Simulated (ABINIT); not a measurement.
# SnS (Pnma): changed settings of a GW run in ABINIT, part 2 of 2

Aim: change inputs of a GW run on SnS (Pnma) and see what moves.

ABINIT 10.8.3; PBE and many-body steps on it, plane waves. Known limits of the many-body steps: not at the basis limit; exchange with frozen shells missing; no spin-orbit coupling; coarse k mesh.

So far. Step 2 (Screening, 1×4×2 mesh, 159 bands, screening to 108.8 eV): Local fields lower ε∞ by 13 %. On a Γ-centred mesh this coarse the value itself is usually too large, while a short band sum pulls it down. Step 3 (Base): The gap on the mesh goes from 1.02 eV to 1.15 eV, a correction of +0.14 eV.

## Step 6: Exchange cutoff

Level of this step: G0W0 on PBE, plane waves, norm-conserving pseudopotentials (ABINIT).

run.abi

```
acell 3*1.0 Angstrom
rprim 
  11.200000000000 0.000000000000 0.000000000000
  0.000000000000 3.987000000000 0.000000000000
  0.000000000000 0.000000000000 4.334000000000
ntypat 2
znucl 50 16
natom 8
typat 1 1 1 1 2 2 2 2
xred 
  0.119400000000 0.250000000000 0.119800000000
  0.380600000000 0.750000000000 0.619800000000
  0.619400000000 0.250000000000 0.380200000000
  0.880600000000 0.750000000000 0.880200000000
  0.850800000000 0.250000000000 0.479300000000
  0.649200000000 0.750000000000 0.979300000000
  0.350800000000 0.250000000000 0.020700000000
  0.149200000000 0.750000000000 0.520700000000
pp_dirpath "pseudos"
pseudos "Sn.upf, S.upf"
ecut 32
ngkpt 1 4 2
nshiftk 1
shiftk 0 0 0
kptopt 1
chksymbreak 0
istwfk *1
occopt 1
irdwfk 1
optdriver 4
nband 159
gwcalctyp 0
ecutsigx 64
symsigma 1
nkptgw 3
kptgw 
  0.0000000000 0.0000000000 0.5000000000
  0.0000000000 0.0000000000 0.0000000000
  0.0000000000 0.2500000000 0.0000000000
bdgw 
  39 42
  39 42
  39 42
ecuteps 4
irdscr 1
ppmodel 1
indata_prefix "in"
outdata_prefix "out"
tmpdata_prefix "tmp"
```

Started as:

```
$ OMP_NUM_THREADS=1 mpirun -n 16 abinit run.abi > log
```

Output:

```text
.Version 10.8.3 of ABINIT. v10.8.2 released Aug 2026.

 Symmetries : space group Pn m a (# 62); Bravais oP (primitive ortho.)
[... echo of the input left out ...]
== DATASET  1 ==================================================================
-   mpi_nproc: 16, omp_nthreads: 1 (-1 if OMP is not activated)

--- !DatasetInfo
iteration_state: {dtset: 1, }
dimensions: {natom: 8, nkpt: 6, mband: 159, nsppol: 1, nspinor: 1, nspden: 1, mpw: 11315, }
cutoff_energies: {ecut:  32.0, pawecutdg:  -1.0, }
electrons: {nelect:   8.00000000E+01, charge:   0.00000000E+00, occopt:   1.00000000E+00, tsmear:   1.00000000E-02, }

 SIGMA: Calculation of the GW corrections

 Based on a program developped by R.W. Godby, V. Olevano, G. Onida, and L. Reining.
 Incorporated in ABINIT by V. Olevano, G.-M. Rignanese, and M. Torrent.
.Using double precision arithmetic ; gwpc =  8

[... cell and pseudopotentials left out ...]
--------------------------------------------------------------------------------

 ==== K-mesh for the wavefunctions ====
 Number of points in the irreducible wedge :     6
[... list of points left out ...]
 Together with  8 symmetry operations and time-reversal symmetry
 yields     8 points in the full Brillouin Zone.

 ==== Q-mesh for screening function ====
 Number of points in the irreducible wedge :     6
[... list of points left out ...]
 Together with  8 symmetry operations and time-reversal symmetry
 yields     8 points in the full Brillouin Zone.

 vcoul_init : cutoff-mode = AUXILIARY_FUNCTION
 q-points for optical limit:   1
     1)      0.000010    0.000020    0.000030
 setmesh: FFT mesh size selected  =   144x   54x   60
          total number of points  =       466560

 Number of electrons calculated from density =   80.0000; Expected =   80.0000
[...]
number of plane-waves for wavefunctions         11315
 number of bands                                   159
 number of q-points in IBZ                           6
 number of frequencies                               2
 number of real frequencies                          1
 number of imag frequencies                          1

 matrix elements of self-energy operator (all in [eV])

 Perturbative Calculation

--- !SelfEnergy_ee
iteration_state: {dtset: 1, }
kpoint     : [   0.000,    0.000,    0.500, ]
spin       : 1
KS_gap     :    1.590
QP_gap     :    1.769
Delta_QP_KS:    0.179
data: !SigmaeeData |
     Band     E0 <VxcDFT>   SigX SigC(E0)      Z dSigC/dE  Sig(E)    E-E0       E
       39   4.899 -12.622 -13.648   0.982   0.781  -0.280 -12.657  -0.035   4.864
       40   4.899 -12.622 -13.648   0.982   0.781  -0.280 -12.657  -0.035   4.864
       41   6.489 -10.896  -7.827  -2.887   0.793  -0.261 -10.751   0.145   6.633
[...]
--- !SelfEnergy_ee
iteration_state: {dtset: 1, }
kpoint     : [   0.000,    0.000,    0.000, ]
spin       : 1
KS_gap     :    1.455
QP_gap     :    1.667
Delta_QP_KS:    0.213
data: !SigmaeeData |
     Band     E0 <VxcDFT>   SigX SigC(E0)      Z dSigC/dE  Sig(E)    E-E0       E
[...]
--- !SelfEnergy_ee
iteration_state: {dtset: 1, }
kpoint     : [   0.000,    0.250,    0.000, ]
spin       : 1
KS_gap     :    1.406
QP_gap     :    1.672
Delta_QP_KS:    0.266
data: !SigmaeeData |
     Band     E0 <VxcDFT>   SigX SigC(E0)      Z dSigC/dE  Sig(E)    E-E0       E
[...]
41   6.155 -10.312  -7.249  -2.879   0.792  -0.263 -10.166   0.146   6.301
       42   6.408 -10.396  -6.889  -3.327   0.793  -0.261 -10.253   0.143   6.551

== END DATASET(S) ==============================================================
================================================================================

 -outvars: echo values of variables after computation  --------
           etotal      0.0000000000E+00
            nband         159
             nkpt           6
          spgroup          62
 [... the other variables as echoed above ...]

 Calculation completed.
```

Run time: 37 s. Hardware: 16 MPI ranks of Arm Neoverse N1, shared host; peak memory 7.7 GiB; 9.8 min of CPU time.

Numbers from this step:

```yaml
g0w0_gap_on_the_points_computed: 1.156 eV
starting_gap_on_the_mesh: 1.016 eV
k_of_the_valence_top: 0, 0, 0.5
k_of_the_conduction_bottom: 0, 0, 0
z_at_the_valence_top: 0.781
z_at_the_conduction_bottom: 0.794
least_direct_g0w0_gap_on_the_computed_points: 1.667 eV
```

## Step 7: Broadening of the poles

run.abi, as its differences from that of step 6:

```diff
@@ -32,3 +32,3 @@
 gwcalctyp 0
-ecutsigx 64
+ecutsigx 32
 symsigma 1
@@ -46,2 +46,3 @@
 ppmodel 1
+zcut 0.5 eV
 indata_prefix "in"
```

Output:

```text
.Version 10.8.3 of ABINIT. v10.8.2 released Aug 2026.

 Symmetries : space group Pn m a (# 62); Bravais oP (primitive ortho.)
[... echo of the input left out ...]
== DATASET  1 ==================================================================
-   mpi_nproc: 16, omp_nthreads: 1 (-1 if OMP is not activated)

--- !DatasetInfo
iteration_state: {dtset: 1, }
dimensions: {natom: 8, nkpt: 6, mband: 159, nsppol: 1, nspinor: 1, nspden: 1, mpw: 11315, }
cutoff_energies: {ecut:  32.0, pawecutdg:  -1.0, }
[...]
Band     E0 <VxcDFT>   SigX SigC(E0)      Z dSigC/dE  Sig(E)    E-E0       E
[...]
41   6.155 -10.312  -7.248  -2.879   0.792  -0.263 -10.165   0.147   6.301
       42   6.408 -10.396  -6.888  -3.327   0.793  -0.261 -10.253   0.143   6.551

== END DATASET(S) ==============================================================
================================================================================

 -outvars: echo values of variables after computation  --------
           etotal      0.0000000000E+00
            nband         159
             nkpt           6
          spgroup          62
 [... the other variables as echoed above ...]

 Calculation completed.
```

The job ended after 35 s (16 MPI ranks; peak memory 5.6 GiB; 9.2 min of CPU time).

This step gave:

- G0W0 gap on the points computed: 1.155 eV
- starting gap on the mesh: 1.016 eV
- k of the valence top: 0, 0, 0.5
- k of the conduction bottom: 0, 0, 0
- least direct G0W0 gap on the computed points: 1.667 eV

Against G0W0 in ABINIT (1×4×2 mesh, 159 bands, screening to 108.8 eV, Godby-Needs plasmon pole), the gap moves by +0.000 eV.

## Step 8: Point off the mesh

run.abi, as its differences from that of step 7:

```diff
@@ -34,11 +34,7 @@
 symsigma 1
-nkptgw 3
+nkptgw 1
 kptgw 
-  0.0000000000 0.0000000000 0.5000000000
-  0.0000000000 0.0000000000 0.0000000000
-  0.0000000000 0.2500000000 0.0000000000
+  0.137 0.291 0
 bdgw 
-  39 42
-  39 42
-  39 42
+  40 41
 ecuteps 4
@@ -46,3 +42,2 @@
 ppmodel 1
-zcut 0.5 eV
 indata_prefix "in"
```

Output:

```text
.Version 10.8.3 of ABINIT. v10.8.2 released Aug 2026.

 Symmetries : space group Pn m a (# 62); Bravais oP (primitive ortho.)
================================================================================
 Values of the parameters that define the memory need of the present run
     intxc =       0    ionmov =       0      iscf =       7    lmnmax =       6
     lnmax =       6     mgfft =     108  mpssoang =       3    mqgrid =    5390
     natom =       8  nloc_mem =       1    nspden =       1   nspinor =       1
    nsppol =       1      nsym =       8    n1xccc =    2501    ntypat =       2
    occopt =       1   xclevel =       2
-    mband =         159        mffmem =           1         mkmem =           1
       mpw =       11315          nfft =      194400          nkpt =           6
================================================================================
  Rough estimation (10% accuracy) of disk space for files :
================================================================================

--------------------------------------------------------------------------------
------------- Echo of variables that govern the present computation ------------
--------------------------------------------------------------------------------
 -outvars: echo values of preprocessed input variables --------
            acell      1.8897261259E+00  1.8897261259E+00  1.8897261259E+00 Bohr

             bdgw          40      41
      chksymbreak           0
             ecut      3.20000000E+01 Hartree
          ecuteps      4.00000000E+00 Hartree
         ecutsigx      3.20000000E+01 Hartree
          ecutwfn      3.20000000E+01 Hartree
-          fftalg         312
           irdscr           1
           irdwfk           1

              ixc     -101130
[...]
- 50.00000  14.00000  171031                  znucl, zion, pspdat
12 -101130 2 -1 1628                          pspcod,pspxc,lmax,lloc,mmax
     nproj     2     2     2
  pspatm : epsatm=   32.65096381
         --- l  ekb(1:nproj) -->
[...]
pspatm: atomic psp has been read  and splines computed

- S Generated using ONCVPSP code by D. R. Hamann
- 16.00000   6.00000  171031                  znucl, zion, pspdat
12 -101130 2 -1 1146                          pspcod,pspxc,lmax,lloc,mmax
     nproj     2     2     2
  pspatm : epsatm=    9.01821529
         --- l  ekb(1:nproj) -->
[...]
1    3.227080    0.887329
             2   -3.547662   -0.986524
 pspatm: atomic psp has been read  and splines computed

   1.33341373E+04                                ecore*ucvol(ha*bohr**3)
--------------------------------------------------------------------------------

 ==== K-mesh for the wavefunctions ====
 Number of points in the irreducible wedge :     6
 Reduced coordinates and weights :

     1)     0.00000000E+00  0.00000000E+00  0.00000000E+00       0.12500
     2)     0.00000000E+00  2.50000000E-01  0.00000000E+00       0.25000
     3)     0.00000000E+00  5.00000000E-01  0.00000000E+00       0.12500
     4)     0.00000000E+00  0.00000000E+00  5.00000000E-01       0.12500
     5)     0.00000000E+00  2.50000000E-01  5.00000000E-01       0.25000
     6)     0.00000000E+00  5.00000000E-01  5.00000000E-01       0.12500

 Together with  8 symmetry operations and time-reversal symmetry
 yields     8 points in the full Brillouin Zone.

--- !ERROR
message: |
    k-point [ 1.3700E-01,  2.9100E-01,  0.0000E+00]  not in the list of k points treated in the preparatory SCF run.
     Change kptgw, or shiftk of previous run.

--- !ERROR
message: |
    k-point [ 1.3700E-01,  2.9100E-01,  0.0000E+00]  not in the list of k points treated in the preparatory SCF run.
     Change kptgw, or shiftk of previous run.

--- from the log ---
k-point [ 1.3700E-01,  2.9100E-01,  0.0000E+00]  not in the list of k points treated in the preparatory SCF run.
     Change kptgw, or shiftk of previous run.
```

Elapsed: 4.3 s, on 16 MPI ranks; peak memory 0.7 GiB.

The run stopped with an error after 4.3 s.

The program's words: k-point [ 1.3700E-01,  2.9100E-01,  0.0000E+00]  not in the list of k points treated in the preparatory SCF run. Change kptgw, or shiftk of previous run.

The fault put into this input: point off the mesh.

## Step 9: Exchange cutoff of one hartree

run.abi, as its differences from that of step 8:

```diff
@@ -32,9 +32,13 @@
 gwcalctyp 0
-ecutsigx 32
+ecutsigx 1
 symsigma 1
-nkptgw 1
+nkptgw 3
 kptgw 
-  0.137 0.291 0
+  0.0000000000 0.0000000000 0.5000000000
+  0.0000000000 0.0000000000 0.0000000000
+  0.0000000000 0.2500000000 0.0000000000
 bdgw 
-  40 41
+  39 42
+  39 42
+  39 42
 ecuteps 4
```

Output:

```text
.Version 10.8.3 of ABINIT. v10.8.2 released Aug 2026.

 Symmetries : space group Pn m a (# 62); Bravais oP (primitive ortho.)
[... echo of the input left out ...]
== DATASET  1 ==================================================================
-   mpi_nproc: 16, omp_nthreads: 1 (-1 if OMP is not activated)

--- !DatasetInfo
iteration_state: {dtset: 1, }
dimensions: {natom: 8, nkpt: 6, mband: 159, nsppol: 1, nspinor: 1, nspden: 1, mpw: 11315, }
cutoff_energies: {ecut:  32.0, pawecutdg:  -1.0, }
electrons: {nelect:   8.00000000E+01, charge:   0.00000000E+00, occopt:   1.00000000E+00, tsmear:   1.00000000E-02, }

 SIGMA: Calculation of the GW corrections

 Based on a program developped by R.W. Godby, V. Olevano, G. Onida, and L. Reining.
 Incorporated in ABINIT by V. Olevano, G.-M. Rignanese, and M. Torrent.
.Using double precision arithmetic ; gwpc =  8

[... cell and pseudopotentials left out ...]
--------------------------------------------------------------------------------

 ==== K-mesh for the wavefunctions ====
 Number of points in the irreducible wedge :     6
[... list of points left out ...]
 Together with  8 symmetry operations and time-reversal symmetry
 yields     8 points in the full Brillouin Zone.

 ==== Q-mesh for screening function ====
 Number of points in the irreducible wedge :     6
[... list of points left out ...]
 Together with  8 symmetry operations and time-reversal symmetry
 yields     8 points in the full Brillouin Zone.

 vcoul_init : cutoff-mode = AUXILIARY_FUNCTION
 q-points for optical limit:   1
     1)      0.000010    0.000020    0.000030
 setmesh: FFT mesh size selected  =    72x   30x   30
          total number of points  =        64800

 Number of electrons calculated from density =   80.0000; Expected =   80.0000
[...]
number of plane-waves for wavefunctions         11315
 number of bands                                   159
 number of q-points in IBZ                           6
 number of frequencies                               2
 number of real frequencies                          1
 number of imag frequencies                          1

 matrix elements of self-energy operator (all in [eV])

 Perturbative Calculation

--- !SelfEnergy_ee
iteration_state: {dtset: 1, }
kpoint     : [   0.000,    0.000,    0.500, ]
spin       : 1
KS_gap     :    1.590
QP_gap     :    0.977
Delta_QP_KS:   -0.612
data: !SigmaeeData |
     Band     E0 <VxcDFT>   SigX SigC(E0)      Z dSigC/dE  Sig(E)    E-E0       E
       39   4.899 -12.622 -10.625   1.191   0.798  -0.253 -10.078   2.545   7.444
       40   4.899 -12.622 -10.625   1.191   0.798  -0.253 -10.078   2.545   7.444
       41   6.489 -10.896  -5.650  -2.846   0.805  -0.242  -8.963   1.932   8.421
[...]
--- !SelfEnergy_ee
iteration_state: {dtset: 1, }
kpoint     : [   0.000,    0.000,    0.000, ]
spin       : 1
KS_gap     :    1.455
QP_gap     :    0.697
Delta_QP_KS:   -0.758
data: !SigmaeeData |
     Band     E0 <VxcDFT>   SigX SigC(E0)      Z dSigC/dE  Sig(E)    E-E0       E
[...]
--- !SelfEnergy_ee
iteration_state: {dtset: 1, }
kpoint     : [   0.000,    0.250,    0.000, ]
spin       : 1
KS_gap     :    1.406
QP_gap     :    0.528
Delta_QP_KS:   -0.877
data: !SigmaeeData |
     Band     E0 <VxcDFT>   SigX SigC(E0)      Z dSigC/dE  Sig(E)    E-E0       E
[...]
41   6.155 -10.312  -5.389  -2.879   0.803  -0.246  -8.671   1.641   7.795
       42   6.408 -10.396  -4.990  -3.321   0.801  -0.248  -8.725   1.672   8.079

== END DATASET(S) ==============================================================
================================================================================

 -outvars: echo values of variables after computation  --------
           etotal      0.0000000000E+00
            nband         159
             nkpt           6
          spgroup          62
 [... the other variables as echoed above ...]

 Calculation completed.
```

It took 9.8 s on 16 MPI ranks; peak memory 2.7 GiB; 2.6 min of CPU time.

The run ended normally, though the input holds a fault or crude settings.

The fault put into this input: exchange cutoff of one hartree. It printed a gap of 0.04 eV, an artefact of the input.

## Step 10: The runs together

Times are wall times on 16 MPI ranks of Arm Neoverse N1, shared host, good to a factor of about two. A run's time includes the screening step that it read.

| run | mesh | bands | screening cutoff (eV) | DFT gap (eV) | gap on the mesh (eV) | direct (eV) | ε∞ used | time |
| --- | --- | --- | --- | --- | --- | --- | --- | --- |
| base | 1×4×2 | 159 | 108.8 | 1.016 | 1.155 | 1.667 | 13.79 | 2.5 min |
| smaller part of the screening matrix | 1×4×2 | 159 | 27.2 | 1.016 | 0.991 | 1.487 | 13.79 | 2.3 min |
| scissors in G | 1×4×2 | 159 | 108.8 | 1.016 | 1.247 | 1.765 | 13.79 | 2.7 min |
| exchange cutoff | 1×4×2 | 159 | 108.8 | 1.016 | 1.156 | 1.667 | 13.79 | 2.7 min |
| broadening of the poles | 1×4×2 | 159 | 108.8 | 1.016 | 1.155 | 1.667 | 13.79 | 2.7 min |

## Step 11: Summary of results

```
base                                 : 1.155 eV
smaller part of the screening matrix : 0.991 eV
scissors in G                        : 1.247 eV
exchange cutoff                      : 1.156 eV
broadening of the poles              : 1.155 eV
known limits                         : not at the basis limit; exchange with frozen shells missing; no spin-orbit coupling; coarse k mesh
```

Smaller part of the screening matrix: −0.164 eV against base (keys changed: ecuteps). Scissors in G: +0.092 eV against base (keys changed: mbpt_sciss). Exchange cutoff: +0.001 eV against base (keys changed: ecutsigx). Broadening of the poles: no change against base (keys changed: zcut). Bands and cutoff are finite, so the gap is not at the basis limit. The miss can reach some tenths of an eV and take either sign; the mesh is an error of its own. In the G0W0 runs levels were corrected at 3 k points alone, so a gap called «on the mesh» is the least over those, and an edge elsewhere would be missed. The 1×4×2 mesh is coarse for this cell, which bears on the long-range parts of exchange and screening. The norm-conserving file of at least one element keeps a d shell over frozen s and p shells of the same row. Exchange with those shells is missing from the self-energy, an error of 0.3 to 0.9 eV in cases checked, whose sign depends on which edge lies on those atoms. The many-body steps are scalar-relativistic: spin-orbit coupling is not in them.

[Paths, hosts, dates, memory and timing lines, banners, echoed tables and standing remarks are left out of the program output.]

[Logs are printed without paths, hosts, clocks, repeated set-up lines and the standing remarks that a program may print on its own settings, such as how far it seeks lower states.]

[Runs of the session that timed out or met a known fault of the program may be left out.]

[Hosts, paths, dates, database ids (printed as entryN), source tags and the programs' standing remarks are cut or masked in the printed files.]

[G0W0 gaps are taken among the corrected bands and points alone; a level outside them can change the order at an edge.]

[Where the unnamed code stands beside ABINIT at settings called matched, ABINIT's density can come from a denser mesh and the files from another edition; pairs whose starting gaps differed by over 0.03 eV were left out, so agreement reads better than it is.]
